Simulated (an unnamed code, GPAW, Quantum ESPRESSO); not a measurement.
# Angle-resolved view of monolayer ZrBr, part 2 of 7

Aim: the bands that angle-resolved photoemission would see on monolayer ZrBr, and the vacuum level.

unnamed code, Quantum ESPRESSO 7.5 and GPAW 26.7.0; DFT, LDA, plane-wave PAW, default files, scalar-relativistic (the session's first sound run).

So far. Step 2 (The crystal that the slab is cut from): At the Fermi level the DOS is 1.13 states/eV a cell, and on the broadened curves Zr 4d holds 91 % of the total there.

## (4) Bands by layer

The main run: bands along the zone's path, the projected DOS and the planar potential.

The input, input.yaml:

```yaml
crystal:
  lattice:
    - [3.5031, 0.0, 0.0]
    - [-1.75155, 3.033773592, 0.0]
    - [0.0, 0.0, 21.0801786]
  atoms:
    - { symbol: Br, position: [0.3333333333, 0.6666666667, 0.6406334778] }
    - { symbol: Zr, position: [0.0, 0.0, 0.5544337018] }
    - { symbol: Zr, position: [0.6666666667, 0.3333333333, 0.4455662982] }
    - { symbol: Br, position: [0.3333333333, 0.6666666667, 0.3593665222] }
kpoints:
  mp_grid: { grid: [12, 12, 1] }
scf:
  occupations: { method: fermi_dirac, width: 0.02 }
  n_extra_bands: 8
hamiltonian:
  xc: lda
  pseudopotentials: { kind: paw }
output:
  forces: true
  write_potential: true
  volumetric_format: []
  efg: { contact_densities: true }
  dos:
    projected: true
    de: 0.05
    e_range: [-30, 12]
    method: { smearing: { sigma: 0.12, scheme: gaussian } }
  eigenstates:
    kpoints:
      - [0.33333333, 0.33333333, 0.0]
      - [0.31666667, 0.31666667, 0.0]
      - [0.3, 0.3, 0.0]
      - [0.28333333, 0.28333333, 0.0]
      - [0.26666667, 0.26666667, 0.0]
      - [0.25, 0.25, 0.0]
      # [... 40 more points ...]
      - [0.36666667, 0.26666667, 0.0]
      - [0.35, 0.3, 0.0]
    e_range: [-8.0, 6.0]
    unfold:
      supercell_matrix: [[1, 0, 0], [0, 1, 0], [0, 0, 1]]
      layers:
        axis: 3
        edges: [0.169615, 0.429493, 0.570026, 0.570126, 0.830385]
```

Command:

```
dft run input.yaml --threads 4 --pin off --max-ram 12288MiB --backend cpu --events-out ev --progress --plain --runs-dir out
```

Numbers of over 12 decimals in the logs are rounded to 6 here.

The log of the run:

```text
[...]
Crystal: 4 atoms, lattice volume = 224.032 Å³
Basis set: ecut = 420 eV, 4361 PW (Γ)
Bands: 27, of which v1, the nominal top of the filled ones, is band 19 counted from 1 (18 counted from 0)
Symmetry: 12 space group operations
[...]
k-points: 19 of 144
[...]
SCF iter   1: F=—  HF=-13546.739408 eV  |F-HF|=—  |Δ(HF+E_count)|=         —  Δρ=3.68e-3  dr2=4.16e-2  ethr=1.77e-3  ⟨swp⟩=8.0  Hψ=2897  notcnv=0  defer=1
[...]
SCF iter   7: F=-13546.740449 eV  HF=-13546.740449 eV  |F-HF|=2.97e-8  |Δ(HF+E_count)|=   1.90e-7  Δρ=3.54e-6  dr2=4.20e-8  ethr=2.63e-10  ⟨swp⟩=17.7  Hψ=4468  notcnv=0
SCF 1 converged in 7 iterations: F = -13546.740449 eV  dr2 = 4.20e-8
[...]
SCF converged after 7 iterations
Free energy (F): -13546.740449 eV
[...]
Internal energy: -13546.739571 eV  (E = F + TS)
E sigma→0 (E₀):  -13546.740010 eV
Entropy (-TS):   -0.000878 eV (-0.220 meV/atom)
Fermi energy:    2.460574 eV
[...]
--- Forces (eV/Å), atoms counted from 1 ---
  atom   1  Br     0.00000000     0.00000000     0.11409574
  atom   2  Zr    -0.00000000     0.00000000    -0.06202136
  atom   3  Zr     0.00000000    -0.00000000     0.06202136
  atom   4  Br     0.00000000    -0.00000000    -0.11409574
  max |Σ_I F_I| component: 4.63e-18 eV/Å
[...]
atom   1  Br V_zz =    +1.469033   η = 0.0000   by run symmetry: allowed
            electrostatic potential = -4901.813709 V   contact ρ = 291865.065356 e/Å³
  atom   2  Zr V_zz =    -1.893091   η = 0.0000   by run symmetry: allowed
            electrostatic potential = -5915.632316 V   contact ρ = 488379.768624 e/Å³
  atom   3  Zr V_zz =    -1.893091   η = 0.0000   by run symmetry: allowed
            electrostatic potential = -5915.632316 V   contact ρ = 488379.768624 e/Å³
  atom   4  Br V_zz =    +1.469033   η = 0.0000   by run symmetry: allowed
            electrostatic potential = -4901.813709 V   contact ρ = 291865.065356 e/Å³
--- Band table (eV; the first three rows and the last of 19) ---
  k-point 0: bands = [... 15 lower, -1.2797, 0.1789, 0.6859, 2.5324, 2.5324, 3.1393, 3.2258, 3.2258, ... 4 higher]
  k-point 1: bands = [... 15 lower, -1.3271, 0.2898, 0.7124, 2.3146, 2.5395, 3.1935, 3.2447, 3.3309, ... 4 higher]
  k-point 2: bands = [... 15 lower, -1.4649, 0.4107, 0.7483, 1.9117, 2.6463, 3.1295, 3.3732, 3.5909, ... 4 higher]
  k-point 18: bands = [... 15 lower, -2.7866, 0.5783, 1.3508, 1.3508, 3.6076, 3.6076, 4.4911, 4.8229, ... 4 higher]
```

The job ended after 5.1 s (4 threads of Arm Neoverse V2, shared host; peak memory 0.61 GiB; 18 s of CPU time).

Numbers from this step:

```yaml
free_energy: -13546.7404 eV
energy_at_zero_smearing: -13546.7400 eV
smearing_term_ts: 8.78e-4 eV
fermi_energy: 2.461 eV
share_of_occupied_states_in_no_projected_shell: 0.0079 of the occupied states in the window
dos_at_the_fermi_level: 1.097 states/eV/cell
```

A(k,E), total over k along the path and E. Zero: Fermi level.

Ten even steps from '_' (0.0 eV⁻¹) to '@' (5.1 eV⁻¹), each cell a mean:
```
**==..__..==--..::==++**++**==----....----****--++++::==****
++--______..----::______________::--::::##==______::++++==++
--==++::____..----==============::::++##::____________..----
++==++%%@@**==----==----------==**##++..______________..--++
::----====##%%##%%@@@@@@@@@@@@@@**::..::------------++**--::
____________..------::------::--==****==--......::--..______
__________________::++++++++++--..______..::::::..__________
______________..--::__________::--::..______________________
******++==----::__________________..::----==****************
....::--========--------------------------::..________......
::::::::::::----------------------------------::::------::::
____________________________________________________________
____________________________________________________________
__________________..::++##++--..____________________________
______________--****@@%%**%%@@******++--....________________
__________==**--..++::______::++::__..--++********--________
==----==**--..::++..____________++::______........++##======
--++@@@@##******..______________..++************++****@@++--
##**......++##****==----------==++**%%==..____________..++##
********++::______::------------..____--++::________..++****
________________________________________..==********++..____
____________________________________________________________
```
Columns: k along the path (Å⁻¹) from 0 to 2.83; rows upwards: E (eV) from -7.7 to 3.00.

A(k,E), top over k along the path and E. Zero: Fermi level.

Values in eV⁻¹, 12 rows by 16 columns, each cell a mean:
```
0.49 0.11 0.17 0.38 0.30 0.58 0.70 0.63 0.40 0.26 0.32 0.56 0.26 0.40 0.45 0.55
0.34 0.51 0.29 0.22 0.43 0.48 0.46 0.47 0.48 0.53 0.50 0.07 0.03 0.03 0.15 0.29
0.40 0.39 0.59 0.74 0.64 0.63 0.66 0.64 0.61 0.47 0.24 0.21 0.21 0.30 0.46 0.42
0.02 0.02 0.03 0.04 0.18 0.31 0.32 0.31 0.26 0.13 0.22 0.25 0.25 0.18 0.03 0.02
0.22 0.23 0.19 0.17 0.14 0.05 0.04 0.04 0.09 0.17 0.16 0.22 0.26 0.25 0.24 0.23
0.11 0.13 0.21 0.28 0.32 0.35 0.35 0.36 0.34 0.30 0.28 0.21 0.17 0.16 0.14 0.11
0.02 0.02 0.02 0.03 0.04 0.06 0.10 0.08 0.05 0.04 0.03 0.04 0.05 0.04 0.02 0.02
0.02 0.02 0.03 0.08 0.57 1.19 1.81 1.55 0.88 0.54 0.17 0.08 0.07 0.04 0.02 0.02
0.11 0.12 0.60 0.95 0.91 0.73 0.14 0.39 0.91 0.56 0.87 0.96 0.97 0.93 0.18 0.11
1.29 1.79 1.34 1.39 0.82 0.12 0.07 0.09 0.36 1.30 0.96 0.90 0.88 0.96 1.74 1.32
1.56 0.99 0.98 0.53 0.59 0.75 0.77 0.76 0.70 0.51 0.93 0.56 0.16 0.25 0.80 1.52
0.07 0.08 0.05 0.03 0.02 0.03 0.04 0.04 0.03 0.03 0.06 0.49 0.87 0.79 0.28 0.07
```
Columns: k along the path (Å⁻¹) from 0 to 2.83; rows upwards: E (eV) from -7.7 to 3.00.

A(k,E), middle over k along the path and E. Zero: Fermi level.

Ten even steps from '_' (0.01 eV⁻¹) to '@' (3.10 eV⁻¹), each cell a mean:
```
**++::__..----....::::..__........__..--==****--++++::==****
++--______..----::______________::--::--##==______::++++==**
--==++::____..--------======----::::++##::____________::----
==--++##%%**==----------------==**##==..______________..::==
::::----==##%%##@@@@@@@@@@@@@@@@**::..::------------++++--::
____________::====--::--==------==****==--......::--..______
________________..--**********--..______....::::..__________
______________::----__________::==--..______________________
%%%%##**++====::__________________..----==++########%%%%%%%%
::::::==++++++====----------------========--..____......::::
------------------====------==--========------------==------
____________________________________________________________
____________________________________________________________
________________________..__________________________________
____________________..........______________________________
____________________________________________________________
____________________________________________________________
____..........______________________....................____
____________........__________........______________________
____________________............____________________________
____________________________________________________________
____________________________________________________________
```
Columns: k along the path (Å⁻¹) from 0 to 2.83; rows upwards: E (eV) from -7.7 to 3.00.

Peaks of A(k,E) at the labelled points: for each region the eleven nearest the zero at most, each over 6 % of that point's highest, and the highest may be left out; weight and spread sum the levels within three half widths or 0.3 eV, so near peaks share levels. Peaks of the spectral function, the first 40 of 77 rows:

```
point  weight on  E (eV)  A (1/eV)  weight near the peak  rms spread of levels (eV)
    K      total   -6.36     8.481                     4                      0.141
    K      total    -6.1     8.522                     4                      0.141
    K      total   -5.28       6.7                     2                      0.037
    K      total   -1.88     4.082                     1                          0
    K      total    -1.1     7.907                     2                          0
    K      total    1.14     7.986                     2                          0
    K      total    2.04     4.368                     1                          0
    K      total    2.36     4.818                     3                      0.134
    K      total    2.64     8.305                     3                      0.134
    K        top   -6.36     4.028                 1.908                      0.141
    K        top    -6.1     4.075                 1.908                      0.141
    K        top   -5.28     2.991                 0.892                      0.037
    K        top   -1.88     0.381                 0.092                          0
    K        top    -1.1     0.867                 0.218                          0
    K        top    1.14     1.996                 0.502                          0
    K        top    2.04     0.678                 0.151                          0
    K        top    2.36     0.832                 0.548                      0.132
    K        top    2.64     1.561                 0.548                      0.132
    K     middle   -6.38     0.427                 0.185                      0.141
    K     middle    -6.1     0.373                 0.185                      0.141
    K     middle    -5.3     0.725                 0.217                      0.037
    K     middle   -1.88     3.325                 0.818                          0
    K     middle    -1.1     6.183                 1.566                          0
    K     middle    1.14     4.005                 0.999                          0
    K     middle    2.04      3.02                 0.699                          0
    K     middle    2.36     3.161                 1.908                      0.135
    K     middle    2.64     5.192                 1.908                      0.135
    Γ      total    -6.6     4.152                     1                          0
    Γ      total    -6.2     4.156                     1                          0
    Γ      total   -3.86     10.41                     4                      0.063
    Γ      total   -3.76     10.44                     4                      0.063
    Γ      total   -2.28     4.144                     1                          0
    Γ      total   -1.78     4.121                     1                          0
    Γ      total    0.08     8.101                     2                          0
    Γ      total    0.76     10.08                     3                      0.041
    Γ      total     1.6     8.118                     2                          0
    Γ      total    2.68      4.17                     1                          0
    Γ        top    -6.6     1.537                 0.368                          0
    Γ        top    -6.2     1.756                 0.425                          0
    Γ        top   -3.86     4.719                 1.832                      0.063
```

The DOS has structure finer than the step of the table below, so its rows give means over 1 eV, whole bins alone (the curve runs from -29.7 to 2.73 eV). Peaks (eV: height): total -27.7: 13.4, -27.3: 24.8, -16.9: 8.68, -5.5: 9.67; Br 4p -6.6: 3.55, -5.5: 7.78, -4.6: 3.43, 0.8: 1.02; Zr 4d -2.0: 3.51, -1.1: 4.85, 0.8: 6.73, 2.2: 3.54; Zr 5s -17.3: 0.376, -5.6: 0.331, -2.0: 1.15, -1.1: 0.629; Zr 5p* -2.0: 0.208, -1.1: 0.419, 0.8: 0.298, 2.2: 0.286.

* holds the states left over by the projection beside any projected weight of its own. Table of DOS by E, zero at the Fermi level; means over each step; values in states/eV/cell:

```
E (eV)    total   Br 4p    Zr 4d    Zr 5s   Zr 5p*    Br 4s  Zr 4p
   -29        0       0        0        0        0        0      0
   -28     4.59  0.0318   0.0324   0.0253        0   0.0152   4.49
   -27     7.41  0.0293   0.0339   0.0240        0  0.00878   7.31
   -26        0       0        0        0        0        0      0
   -25        0       0        0        0        0        0      0
   -24        0       0        0        0        0        0      0
   -23        0       0        0        0        0        0      0
   -22        0       0        0        0        0        0      0
   -21        0       0        0        0        0        0      0
   -20        0       0        0        0        0        0      0
   -19        0       0        0        0        0        0      0
   -18    0.107  3.1e-4  0.00173   0.0162  0.00127   0.0873      0
   -17     3.89  0.0182    0.234    0.205   0.0397     3.39      0
   -16  0.00140       0   1.1e-4   8.0e-6   1.2e-5  0.00127      0
   -15        0       0        0        0        0        0      0
   -14        0       0        0        0        0        0      0
   -13        0       0        0        0        0        0      0
   -12        0       0        0        0        0        0      0
   -11        0       0        0        0        0        0      0
   -10        0       0        0        0        0        0      0
    -9        0       0        0        0        0        0      0
    -8        0       0        0        0        0        0      0
    -7     1.92    1.57    0.209    0.106   0.0239  0.00782      0
    -6     3.96    3.15    0.435    0.259   0.0502   0.0643      0
    -5     4.22    3.47    0.550   0.0978   0.0515   0.0532      0
    -4     1.90    1.59    0.279  0.00992   0.0163  0.00218      0
    -3  0.00207  8.2e-4  0.00102   1.7e-4   3.8e-5   2.4e-5      0
    -2     2.99   0.351     2.07    0.451   0.0954   0.0163      0
    -1     2.83   0.226     2.14    0.280    0.166   0.0167      0
     0     1.38  0.0443     1.27   0.0151   0.0435  0.00970      0
     1     4.59   0.509     3.82   0.0440    0.188   0.0355      0
     2     3.05   0.247     2.52   0.0577    0.188   0.0355      0
```

Simulated valence spectra by photon energy, shown to 13 eV, since a deeper line would dwarf them at some energies; the 100 % can be that line's tail at the edge; this run's widths, added to any smearing of the DOS itself: Gaussian 0.2 eV, Lorentzian 0.05 eV. The intensity by binding energy, zero at the Fermi level; values in % of the maximum within 13 eV:

```
binding energy (eV)  21.2 eV  150 eV  1486.7 eV  8047.8 eV
               -1.0    0.150   0.121      0.108     0.0781
               -0.5    0.267   0.208      0.180      0.115
                0.0     4.69    3.32       2.64       1.01
                0.5     7.89    5.63       4.54       1.90
                1.0     50.8    37.7       31.3       17.2
                1.5     36.2    26.3       21.8       11.5
                2.0     51.6    40.1       34.7       24.8
                2.5     3.27    2.57       2.22       1.54
                3.0    0.707   0.614      0.576      0.480
                3.5     1.88    1.77       1.76       1.61
                4.0     28.9    27.5       27.5       25.4
                4.5     47.7    45.8       45.9       42.8
                5.0     32.1    31.4       31.5       30.4
                5.5     94.9    95.1       95.2       95.7
                6.0     42.9    42.7       43.1       43.4
                6.5     44.9    44.5       44.9       44.8
                7.0     24.1    23.5       23.8       23.2
                7.5    0.786   0.779      0.788      0.784
                8.0    0.315   0.319      0.323      0.330
                8.5    0.189   0.197      0.200      0.211
                9.0    0.130   0.140      0.144      0.158
                9.5   0.0964   0.109      0.112      0.129
               10.0   0.0749  0.0899     0.0935      0.114
               10.5   0.0602  0.0780     0.0817      0.106
               11.0   0.0496  0.0708     0.0745      0.103
               11.5        -  0.0671     0.0707      0.105
               12.0        -  0.0663     0.0696      0.111
               12.5        -  0.0685     0.0713      0.122
```

Maxima picked by a test of local sharpness, so broad peaks and shoulders can be missing; peaks within 0.45 eV of a curve's cut are left out. Valence peaks, by row:

```
photon energy (eV)  binding energy (eV)  height (% of the maximum within 13 eV)  main shell  its share (%)
              21.2                  6.6                                   48.81       Br 4p          86.54
              21.2                 5.45                                     100       Br 4p          84.85
              21.2                  4.6                                    49.6       Br 4p           84.2
              21.2                    2                                   52.94       Zr 4d           83.3
              21.2                  1.1                                   64.38       Zr 4d          90.05
              21.2                  0.1                                   6.363       Zr 4d          96.02
               150                27.65                                     141       Zr 4p          97.93
               150                 27.3                                   227.3       Zr 4p          98.87
               150                 16.9                                   149.6       Br 4s          96.25
               150                  6.6                                   48.05       Br 4p          88.42
               150                 5.45                                     100       Br 4p          85.33
               150                  4.6                                   47.71       Br 4p          88.02
               150                    2                                   41.26       Zr 4d          72.52
               150                  1.1                                   47.69       Zr 4d          82.48
               150                  0.1                                    4.49       Zr 4d          92.33
              1487                27.65                                   382.4       Zr 4p           99.3
              1487                 27.3                                   620.5       Zr 4p          99.61
              1487                 16.9                                   124.5       Br 4s          96.15
              1487                  6.6                                   48.54       Br 4p          90.17
              1487                 5.45                                     100       Br 4p          87.91
              1487                  4.6                                   47.83       Br 4p          90.47
              1487                    2                                    35.8       Zr 4d          64.79
              1487                  1.1                                   39.71       Zr 4d          76.79
              8048                27.65                                   530.3       Zr 4p          99.27
              8048                 27.3                                   860.1       Zr 4p          99.64
              8048                 16.9                                   327.7       Br 4s          98.99
              8048                  6.6                                   47.87       Br 4p          89.96
              8048                 5.45                                     100       Br 4p          86.49
              8048                  4.6                                   44.84       Br 4p          94.93
              8048                    2                                   25.72       Zr 5s          34.92
              8048                  1.1                                   21.87       Zr 4d          35.48
```

[end of part 2 of 7]

[Logs are printed without paths, hosts, clocks, repeated set-up lines and the standing remarks that a program may print on its own settings, such as how far it seeks lower states.]

[Hosts, paths, dates, database ids (printed as entryN), source tags and the programs' standing remarks are cut or masked in the printed files.]

[Maps of the electrostatic potential energy from the unnamed code leave out the sawtooth potential of an applied field or a dipole correction, so their vacuum need not be flat; work functions include it.]
